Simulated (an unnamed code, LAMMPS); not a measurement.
**What do other settings change for liquid mixture of vinylene carbonate and H2O at 300 K (222 atoms)?**

Density of this cell: 1.10 g/cm³. The cell holds 222 atoms: 76 O, 18 C and 128 H. Its edges and angles: a = 13.324 Å, b = 13.324 Å, c = 13.324 Å, α = 90.0°, β = 90.0°, γ = 90.0°. 6 vinylene carbonate, 58 H2O placed at random, at 1.1 g/cm³; overlaps pushed apart, then 10 ps at 450 K with MMFF94 bonds, angles, torsions, charges and radii (Halgren, J. Comput. Chem. 17, 490 (1996)) in harmonic and 12-6 forms; SPC/E water (Berendsen, Grigera and Straatsma, J. Phys. Chem. 91, 6269 (1987)). Snapshot after 20 ps at 300 K and fixed volume.

Geometry: as built.

Reference run: Kohn-Sham DFT, PBE+D4, PAW (set soft_2), plane waves (unnamed code), cutoff 420 eV, Γ point, gaussian smearing of 0.05 eV.

| Property | Result |
| --- | --- |
| r.m.s. force component | 0.9485 eV/Å |
| pressure | -0.9681 GPa |
| gap (highest filled to lowest empty level) | 3.668 eV |
| SCF cycles | 10 |
| time | 16 s on 8 threads of Intel Xeon Platinum 8559C (Emerald Rapids), shared host |

Variants, in no order:
A. cutoff 300 eV
B. support functions low
C. functional HSE06+D4
D. r2SCAN+rVV10 (500 eV)
E. cutoff 200 eV

Q: Order the variants from the smallest to the largest r.m.s. change of the forces.

B, A, D, C, E.

```csv
variant,"Δ force, r.m.s. (meV/Å)",share of r.m.s. force (%)
B. support functions low,11.1,1.17
A. cutoff 300 eV,77.7,8.19
D. r2SCAN+rVV10 (500 eV),241,25.4
C. functional HSE06+D4,378,39.9
E. cutoff 200 eV,660,69.6
```

[Logs are printed without paths, hosts, clocks, repeated set-up lines and the standing remarks that a program may print on its own settings, such as how far it seeks lower states.]

[Hosts, paths, dates, database ids (printed as entryN), source tags and the programs' standing remarks are cut or masked in the printed files.]

[The MMFF94 radii named for the starting cell were scaled by 0.96; in molecules described by MMFF94, hydrogen bound to N, O or S took a small fixed 12-6 site in their place.]
